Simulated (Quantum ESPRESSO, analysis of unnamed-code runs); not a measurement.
# MgO (Fm-3m):H_i (+1), modes by finite differences (Quantum ESPRESSO)

Aim: the highest vibrational modes at H_i in MgO (Fm-3m), charge +1, from forces under small displacements. Model: a cell of 54 host atoms with 1 H put in.

Main program and level: Quantum ESPRESSO 7.5; Quantum ESPRESSO plane-wave DFT, PBEsol, GBRV 1.5 PBEsol potentials; relaxation and finite-displacement force constants of a defect supercell.

### Step 1. Set-up

The cell holds 55 atoms: 27 Mg, 27 O and 1 H. Cell: a = 8.941 Å, b = 8.941 Å, c = 8.941 Å, α = 60.0°, β = 60.0°, γ = 60.0°. It derives from MgO. Nearest the centre at fractional (0.579, 0.421, 0.421): H55 at 0.03 Å, O28 at 1.00 Å, Mg45 at 1.10 Å, Mg47 at 2.32 Å, Mg33 at 2.32 Å, Mg51 at 2.32 Å, Mg29 at 2.33 Å, O26 at 2.38 Å. The cell carries charge +1.

The host's cell was relaxed beforehand at this level; the supercell's shortest repeat is 8.9 Å, and it is sampled at the zone centre.

### Step 2. Relaxation

Harmonic modes want a structure without forces; the start is slightly displaced and has no symmetry.

pw.in reads:

```
&CONTROL
  calculation = 'relax'
  prefix = 'pwscf'
  outdir = './tmp'
  pseudo_dir = './pseudo'
  tprnfor = .true.
  disk_io = 'low'
  nstep = 90
  forc_conv_thr = 0.00047
  etot_conv_thr = 0.0001
/
&SYSTEM
  ibrav = 0
  A = 8.9411112
  nat = 55
  ntyp = 3
  ecutwfc = 45
  ecutrho = 360
  nbnd = 224
  occupations = 'smearing'
  smearing = 'fd'
  degauss = 0.00073499
  tot_charge = 1
  nosym = .true.
/
&ELECTRONS
  conv_thr = 6d-08
  electron_maxstep = 100
  mixing_beta = 0.5
/
&IONS
  ion_dynamics = 'bfgs'
/
ATOMIC_SPECIES
Mg    24.3050 mg_pbesol_v1.4.uspp.F.UPF
O     15.9990 o_pbesol_v1.2.uspp.F.UPF
H      1.0080 h_pbesol_v1.4.uspp.F.UPF
CELL_PARAMETERS alat
   0.0000000000    0.7071067810    0.7071067810
   0.7071067810    0.0000000000    0.7071067810
   0.7071067810    0.7071067810    0.0000000000
ATOMIC_POSITIONS alat
Mg     0.0000020638    0.0005011886   -0.0004599057
O      0.2342081644    0.2349394847    0.2340386306
Mg     0.2358031599    0.2379506642   -0.0008257472
O      0.4703635848    0.4722263012    0.2363009896
Mg     0.4715813683    0.4698435267   -0.0000490741
O      0.7082732521    0.7048516678    0.2349345441
Mg     0.2325126858   -0.0021633850    0.2326124849
O      0.4710101215    0.2335759366    0.4718596057
Mg     0.4716674932    0.2353886568    0.2314800340
O      0.7062030462    0.4713231534    0.4715946128
Mg     0.7045397582    0.4706030209    0.2340606539
O      0.9414521006    0.7088865911    0.4700497651
Mg     0.4713499609    0.0014836912    0.4704254470
O      0.7069193849    0.2358875798    0.7072137841
Mg     0.7050515737    0.2358299965    0.4736841424
O      0.9402134837    0.4728462587    0.7073070146
Mg     0.9417328825    0.4747605072    0.4726833210
O      1.1764993221    0.7072317927    0.7080742608
Mg    -0.0003167092    0.2368479405    0.2355906680
O      0.2368216641    0.4738178492    0.4702710001
Mg     0.2360430546    0.4706272556    0.2359157714
O      0.4694128311    0.7061349193    0.4710753737
Mg     0.4729123263    0.7090280557    0.2334818521
O      0.7057736542    0.9438943149    0.4680619499
Mg     0.2349252263    0.2355390475    0.4735133441
O      0.4725610949    0.4708555731    0.7064884420
Mg     0.4709847819    0.4739604604    0.4706864473
O      0.7065973135    0.7076982999    0.7069041712
Mg     0.7067758084    0.7052377732    0.4713851918
O      0.9420648701    0.9447653884    0.7082024309
Mg     0.4713640163    0.2368235656    0.7065366010
O      0.7088718743    0.4713954621    0.9437877492
Mg     0.7049411220    0.4719861263    0.7042745758
O      0.9393944843    0.7065959773    0.9412992834
Mg     0.9430842635    0.7108726831    0.7057114458
O      1.1774645466    0.9431536360    0.9436361421
Mg    -0.0002959465    0.4710590429    0.4725830033
O      0.2365744802    0.7053726412    0.7069739430
Mg     0.2357614591    0.7053377314    0.4718404382
O      0.4699651753    0.9444398231    0.7074301400
Mg     0.4715543452    0.9418175063    0.4712055356
O      0.7037552743    1.1766132030    0.7077154970
Mg     0.2321312830    0.4728248282    0.7041774531
O      0.4726740584    0.7056883382    0.9441159110
Mg     0.4716242102    0.7045285194    0.7092024077
O      0.7095254521    0.9426986442    0.9423495074
Mg     0.7068385812    0.9411730831    0.7089498183
O      0.9418982621    1.1784254224    0.9414781726
Mg     0.4703541930    0.4692609530    0.9449179559
O      0.7068482770    0.7087272535    1.1785336556
Mg     0.7059418192    0.7065587195    0.9418691732
O      0.9428223939    0.9421794773    1.1780081399
Mg     0.9404962841    0.9414554413    0.9455839608
O      1.1773852115    1.1767429078    1.1790772152
H      0.5970674029    0.7046674461    0.7067569556
K_POINTS gamma
```

Run with:

```console
$ OMP_NUM_THREADS=1 mpirun -n 4 pw.x -in pw.in > pw.out
```

Output:

```text
[shortened: banners, details of potentials and solvers, and blank lines are left out]
     gamma-point specific algorithms are used
     one sub-group per band group will be used
     scalapack distributed-memory algorithm (size of sub-group:  2*  2 procs)
     bravais-lattice index     =            0
     lattice parameter (alat)  =      16.8963  a.u.
     unit-cell volume          =    3410.7987 (a.u.)^3
     number of atoms/cell      =           55
     number of atomic types    =            3
     number of electrons       =       432.00
     number of Kohn-Sham states=          224
     kinetic-energy cutoff     =      45.0000  Ry
     charge density cutoff     =     360.0000  Ry
     scf convergence threshold =      6.0E-08
     mixing beta               =       0.5000
     number of iterations used =            8  plain     mixing
     energy convergence thresh.=      1.0E-04
     force convergence thresh. =      4.7E-04
     Exchange-correlation= SLA  PW   PSX  PSC
                           (   1   4  10   8   0   0   0)
     nstep                     =           90
     crystal axes: (cart. coord. in units of alat)
               a(1) = (   0.000000   0.707107   0.707107 )
               a(2) = (   0.707107   0.000000   0.707107 )
               a(3) = (   0.707107   0.707107   0.000000 )
     PseudoPot. # 1 for Mg read from file:
     mg_pbesol_v1.4.uspp.F.UPF
     Pseudo is Ultrasoft, Zval = 10.0
[...]
PseudoPot. # 2 for O  read from file:
     o_pbesol_v1.2.uspp.F.UPF
     Pseudo is Ultrasoft + core correction, Zval =  6.0
[...]
PseudoPot. # 3 for H  read from file:
     h_pbesol_v1.4.uspp.F.UPF
     Pseudo is Ultrasoft, Zval =  1.0
     atomic species   valence    mass     pseudopotential
     Mg               10.00    24.30500     Mg( 1.00)
     O                 6.00    15.99900     O ( 1.00)
     H                 1.00     1.00800     H ( 1.00)
     No symmetry found
     site n.     atom                  positions (alat units)
         1        Mg     tau(   1) = (   0.0000021   0.0005012  -0.0004599  )
         2        O      tau(   2) = (   0.2342082   0.2349395   0.2340386  )
         3        Mg     tau(   3) = (   0.2358032   0.2379507  -0.0008257  )
         4        O      tau(   4) = (   0.4703636   0.4722263   0.2363010  )
[...]
number of k points=     1  Fermi-Dirac smearing, width (Ry)=  0.0007
                       cart. coord. in units 2pi/alat
        k(    1) = (   0.0000000   0.0000000   0.0000000), wk =   2.0000000
     Dense  grid:   196575 G-vectors     FFT dimensions: ( 108, 108, 108)
     Smooth grid:    69672 G-vectors     FFT dimensions: (  75,  75,  75)
     Check: negative core charge=   -0.000002
     starting charge     424.8938, renormalised to     432.0000
     Self-consistent Calculation
     iteration #  1     ecut=    45.00 Ry     beta= 0.50
     total energy              =   -4253.47566437 Ry
     estimated scf accuracy    <      10.07580172 Ry
     iteration #  2     ecut=    45.00 Ry     beta= 0.50
     total energy              =   -4256.37737469 Ry
     estimated scf accuracy    <       1.79650697 Ry
     iteration #  3     ecut=    45.00 Ry     beta= 0.50
     total energy              =   -4256.56030842 Ry
     estimated scf accuracy    <       0.11548099 Ry
[...]
[... 283 further cycles ...]
[...]
estimated scf accuracy    <       0.00000010 Ry
     iteration #  4     ecut=    45.00 Ry     beta= 0.50
     total energy              =   -4256.92182643 Ry
     estimated scf accuracy    <       0.00000001 Ry
     iteration #  5     ecut=    45.00 Ry     beta= 0.50
     total energy              =   -4256.92182643 Ry
     estimated scf accuracy    <          1.0E-09 Ry
     iteration #  6     ecut=    45.00 Ry     beta= 0.50
     End of self-consistent calculation
          k = 0.0000 0.0000 0.0000 (  8631 PWs)   bands (ev):
   -64.4045 -64.4038 -64.4019 -64.3150 -64.3138 -64.3120 -64.1692 -64.1674
   -64.1668 -64.1662 -64.1658 -64.1641 -64.1373 -64.1351 -64.1349 -64.0766
   -64.0743 -64.0739 -64.0660 -64.0639 -64.0634 -64.0550 -64.0528 -64.0517
   -64.0342 -64.0273 -63.9384 -31.4534 -31.4441 -31.4425 -31.3721 -31.3697
[...]
the Fermi energy is    10.4290 ev
!    total energy              =   -4256.92182643 Ry
     estimated scf accuracy    <          1.2E-10 Ry
     smearing contrib. (-TS)   =       0.00000000 Ry
     internal energy E=F+TS    =   -4256.92182643 Ry
     The total energy is F=E-TS. E is the sum of the following terms:
     one-electron contribution =   -2350.33785849 Ry
     hartree contribution      =    1302.05251164 Ry
     xc contribution           =    -650.60579828 Ry
     ewald contribution        =   -2558.03068131 Ry
     convergence has been achieved in   6 iterations
     Forces acting on atoms (cartesian axes, Ry/au):
     atom    1 type  1   force =    -0.00014074    0.00003606   -0.00001389
     atom    2 type  2   force =    -0.00019076    0.00015925    0.00017655
     atom    3 type  1   force =    -0.00015192   -0.00009867   -0.00007204
     atom    4 type  2   force =     0.00004413    0.00008926    0.00016780
[...]
Total force =     0.001912     Total SCF correction =     0.000025
     Energy error            =      1.0E-05 Ry
     Gradient error          =      5.9E-04 Ry/Bohr
     number of scf cycles    =  44
     number of bfgs steps    =  42
     energy             old  =   -4256.9218160110 Ry
     energy             new  =   -4256.9218264337 Ry
     CASE: energy            _new < energy            _old
     new trust radius        =       0.0036972733 bohr
     new conv_thr            =       0.0000000006 Ry
ATOMIC_POSITIONS (alat)
Mg              -0.0026243890       -0.0000221116       -0.0002243040
O                0.2342510993        0.2367702324        0.2365523400
Mg               0.2342539982        0.2368628449        0.0009086721
O                0.4709960449        0.4735755741        0.2377723098
[...]
Check: negative core charge=   -0.000002
     Self-consistent Calculation
     iteration #  1     ecut=    45.00 Ry     beta= 0.50
     total energy              =   -4256.92183178 Ry
     estimated scf accuracy    <       0.00000326 Ry
     iteration #  2     ecut=    45.00 Ry     beta= 0.50
     total energy              =   -4256.92183213 Ry
     estimated scf accuracy    <       0.00000032 Ry
     iteration #  3     ecut=    45.00 Ry     beta= 0.50
     total energy              =   -4256.92183216 Ry
     estimated scf accuracy    <       0.00000006 Ry
     iteration #  4     ecut=    45.00 Ry     beta= 0.50
     total energy              =   -4256.92183217 Ry
     estimated scf accuracy    <          7.4E-09 Ry
     iteration #  5     ecut=    45.00 Ry     beta= 0.50
     End of self-consistent calculation
          k = 0.0000 0.0000 0.0000 (  8631 PWs)   bands (ev):
   -64.4051 -64.4045 -64.4038 -64.3155 -64.3144 -64.3132 -64.1689 -64.1671
   -64.1666 -64.1661 -64.1658 -64.1640 -64.1368 -64.1347 -64.1343 -64.0772
   -64.0752 -64.0736 -64.0653 -64.0633 -64.0626 -64.0543 -64.0521 -64.0514
   -64.0340 -64.0262 -63.9385 -31.4544 -31.4448 -31.4441 -31.3729 -31.3704
[...]
the Fermi energy is    10.4285 ev
!    total energy              =   -4256.92183217 Ry
     estimated scf accuracy    <          5.7E-10 Ry
     smearing contrib. (-TS)   =       0.00000000 Ry
     internal energy E=F+TS    =   -4256.92183217 Ry
     The total energy is F=E-TS. E is the sum of the following terms:
     one-electron contribution =   -2350.34385122 Ry
     hartree contribution      =    1302.05559969 Ry
     xc contribution           =    -650.60574498 Ry
     ewald contribution        =   -2558.02783567 Ry
     convergence has been achieved in   5 iterations
     Forces acting on atoms (cartesian axes, Ry/au):
     atom    1 type  1   force =    -0.00001392    0.00011046    0.00007441
     atom    2 type  2   force =    -0.00010151    0.00005215    0.00011911
     atom    3 type  1   force =    -0.00009437   -0.00014669   -0.00004857
     atom    4 type  2   force =     0.00009154    0.00011767   -0.00000256
[...]
Total force =     0.001466     Total SCF correction =     0.000048
     Energy error            =      5.7E-06 Ry
     Gradient error          =      3.4E-04 Ry/Bohr
     bfgs converged in  45 scf cycles and  43 bfgs steps
     (criteria: energy <  1.0E-04 Ry, force <  4.7E-04 Ry/Bohr)
     End of BFGS Geometry Optimization
     Final energy             =   -4256.9218321718 Ry
Begin final coordinates
ATOMIC_POSITIONS (alat)
Mg              -0.0026243890       -0.0000221116       -0.0002243040
O                0.2342510993        0.2367702324        0.2365523400
Mg               0.2342539982        0.2368628449        0.0009086721
O                0.4709960449        0.4735755741        0.2377723098
[...]
End final coordinates
   JOB DONE.
```

It took 18 min on 4 MPI ranks of Arm Neoverse V1, shared host; peak memory 1.5 GiB; 70 min of CPU time.

Relaxation path (22 of 45):

| step | energy less that of the first step (eV) |
| --- | --- |
| 0 | 0.0000 |
| 2 | -1.1362 |
| 4 | -3.9857 |
| 6 | -4.2323 |
| 8 | -4.2569 |
| 10 | -4.2693 |
| 13 | -4.2964 |
| 15 | -4.3302 |
| 17 | -4.3971 |
| 19 | -4.5363 |
| 21 | -4.5162 |
| 23 | -4.6621 |
| 25 | -4.6937 |
| 27 | -4.6979 |
| 29 | -4.7010 |
| 31 | -4.7031 |
| 34 | -4.7085 |
| 36 | -4.7131 |
| 38 | -4.7179 |
| 40 | -4.7200 |
| 42 | -4.7207 |
| 44 | -4.7209 |

The atoms that moved most (Å):

| atom | dx | dy | dz | length |
| --- | --- | --- | --- | --- |
| H55 | 0.386 | -0.554 | -0.572 | 0.885 |
| Mg45 | -0.189 | 0.089 | 0.046 | 0.214 |
| Mg33 | 0.063 | -0.168 | 0.091 | 0.201 |
| Mg29 | 0.047 | 0.084 | -0.163 | 0.189 |
| Mg47 | -0.022 | 0.088 | -0.020 | 0.093 |
| O22 | 0.050 | 0.027 | 0.058 | 0.081 |
| Mg51 | -0.014 | 0.003 | 0.079 | 0.080 |
| O10 | 0.003 | 0.057 | 0.053 | 0.078 |

First to last step the energy falls by 4.721 eV; the largest move, 0.89 Å, is that of H55.

### Step 3. Displaced atoms

Forces at +u and −u give one row of force constants by a central difference; the threshold is tighter, since small differences of forces are read.

5 atoms, the light atom and those nearest to it (O28, Mg29, Mg33, Mg45 and H55) are moved by ±0.015 Å along x, y and z, one at a time: 30 runs. The first:

pw.in reads:

```
&CONTROL
  calculation = 'scf'
  prefix = 'pwscf'
  outdir = './tmp'
  pseudo_dir = './pseudo'
  tprnfor = .true.
  disk_io = 'low'
/
&SYSTEM
  ibrav = 0
  A = 8.9411112
  nat = 55
  ntyp = 3
  ecutwfc = 45
  ecutrho = 360
  nbnd = 224
  occupations = 'smearing'
  smearing = 'fd'
  degauss = 0.00073499
  tot_charge = 1
  nosym = .true.
/
&ELECTRONS
  conv_thr = 1d-09
  electron_maxstep = 100
  mixing_beta = 0.5
  startingpot = 'file'
  startingwfc = 'file'
/
ATOMIC_SPECIES
Mg    24.3050 mg_pbesol_v1.4.uspp.F.UPF
O     15.9990 o_pbesol_v1.2.uspp.F.UPF
H      1.0080 h_pbesol_v1.4.uspp.F.UPF
CELL_PARAMETERS alat
   0.0000000000    0.7071067810    0.7071067810
   0.7071067810    0.0000000000    0.7071067810
   0.7071067810    0.7071067810    0.0000000000
ATOMIC_POSITIONS alat
Mg    -0.0026243890   -0.0000221116   -0.0002243040
O      0.2342510993    0.2367702324    0.2365523401
[... 19 atom lines left out ...]
O      0.4750538777    0.7091472753    0.4775166186
[... 3 atom lines left out ...]
O      0.4750583319    0.4777312312    0.7090126849
[... 1 atom line left out ...]
O      0.7063056829    0.7070869142    0.7067534217
[... 16 atom lines left out ...]
Mg     0.4505115047    0.7144836726    0.7142926094
[... 5 atom lines left out ...]
Mg     0.7043766657    0.7069338516    0.9507104986
[... 3 atom lines left out ...]
H      0.6402641450    0.6426827339    0.6427387768
K_POINTS gamma
```

Output:

```text
[shortened: banners, details of potentials and solvers, and blank lines are left out]
[banner, memory and clock lines left out]
     gamma-point specific algorithms are used
     one sub-group per band group will be used
     bravais-lattice index     =            0
     lattice parameter (alat)  =      16.8963  a.u.
     unit-cell volume          =    3410.7987 (a.u.)^3
     number of atoms/cell      =           55
     number of atomic types    =            3
     number of electrons       =       432.00
     number of Kohn-Sham states=          224
     kinetic-energy cutoff     =      45.0000  Ry
     charge density cutoff     =     360.0000  Ry
     scf convergence threshold =      1.0E-09
     mixing beta               =       0.5000
     number of iterations used =            8  plain     mixing
     Exchange-correlation= SLA  PW   PSX  PSC
                           (   1   4  10   8   0   0   0)
     crystal axes: (cart. coord. in units of alat)
[...]
Check: negative core charge=   -0.000002
     The initial density is read from file :
     ./tmp/pwscf.save/charge-density
     Self-consistent Calculation
     iteration #  1     ecut=    45.00 Ry     beta= 0.50
     total energy              =   -4256.91790259 Ry
     estimated scf accuracy    <       0.02507982 Ry
     iteration #  2     ecut=    45.00 Ry     beta= 0.50
[...]
total energy              =   -4256.92165546 Ry
     estimated scf accuracy    <          1.1E-09 Ry
     iteration #  9     ecut=    45.00 Ry     beta= 0.50
[...]
k = 0.0000 0.0000 0.0000 (  8631 PWs)   bands (ev):
   -64.4200 -64.4028 -64.4022 -64.3126 -64.3116 -64.2949 -64.1697 -64.1679
[...]
the Fermi energy is    10.4284 ev
!    total energy              =   -4256.92165546 Ry
     estimated scf accuracy    <          1.2E-10 Ry
[...]
convergence has been achieved in   9 iterations
     Forces acting on atoms (cartesian axes, Ry/au):
     atom    1 type  1   force =    -0.00010863    0.00010467    0.00006737
[...]
Total force =     0.021508     Total SCF correction =     0.000033
```

It took 29 s on 4 MPI ranks; peak memory 0.97 GiB.

Force on H55 when it is itself moved (eV/Å):

| move | Fx | Fy | Fz |
| --- | --- | --- | --- |
| −x | 0.2447 | 0.1791 | 0.1723 |
| +x | -0.2449 | -0.1823 | -0.1874 |
| −y | 0.1736 | 0.2506 | 0.1720 |
| +y | -0.1877 | -0.2399 | -0.1871 |
| −z | 0.1729 | 0.1781 | 0.2419 |
| +z | -0.1867 | -0.1810 | -0.2429 |

The 30 runs took 14 min together.

### Step 4. The modes

The force constants among the moved atoms are symmetrised, corrected on the diagonal by the sum over all atoms, weighted by the masses and diagonalised.

Frequencies (cm⁻¹): 288, 301, 302, 319, 319, 325, 365, 365, 374, 375, 379, 457, 1106, 1112, 3406.

The highest, neighbours within 1.3 cm⁻¹ together:

| mode (cm⁻¹) | modes | mostly on | share |
| --- | --- | --- | --- |
| 3406 | 1 | H55 | 0.94 |
| 1112 | 1 | H55 | 0.93 |
| 1106 | 1 | H55 | 0.93 |
| 457 | 1 | 3 Mg atoms | 0.99 |
| 379 | 1 | 3 Mg atoms | 0.95 |
| 375 | 2 | 3 Mg atoms | 0.68 |
| 365 | 2 | 3 Mg atoms | 0.76 |
| 325 | 1 | 3 Mg atoms | 1.00 |

With one mass changed (modes that lie mostly on that atom and can be followed):

| atom | new mass (u) | mode (cm⁻¹) | with the new mass (cm⁻¹) | old over new |
| --- | --- | --- | --- | --- |
| H55 | 2.014 | 3406 | 2485 | 1.370 |
| H55 | 2.014 | 1112 | 814 | 1.366 |
| H55 | 2.014 | 1106 | 810 | 1.365 |

### Step 5. Outcome

- atoms displaced: 5
- highest modes: 3406, 1112, 1106, 457 cm⁻¹
- highest mode lies on: H55, share 0.94

What this shows: The highest mode lies at 3406 cm⁻¹, with a share of 0.94 on H55. In the relaxed cell the nearest neighbours of H55 are O28 at 1.00 Å, Mg33 at 1.92 Å and Mg29 at 1.92 Å. A mass of 2.01 u on H55 moves the 3406 cm⁻¹ mode to 2485 cm⁻¹, a ratio of 1.370 against 1.414 for the atom alone on a fixed wall. The host's spectrum isn't part of this session; modes inside it are discrete here only because the other atoms are held. The runs told in this session's steps took 32 min of wall time together, on 4 MPI ranks. Limits: harmonic modes at zero temperature, one cell at the zone centre, and PBEsol's own bond lengths, which move frequencies by a few per cent; hydrogen in a bridge or a short hydrogen bond is strongly anharmonic, and modes on the outer displaced atoms depend on the cut.

[Logs are printed without paths, hosts, clocks, repeated set-up lines and the standing remarks that a program may print on its own settings, such as how far it seeks lower states.]

[Hosts, paths, dates, database ids (printed as entryN), source tags and the programs' standing remarks are cut or masked in the printed files.]
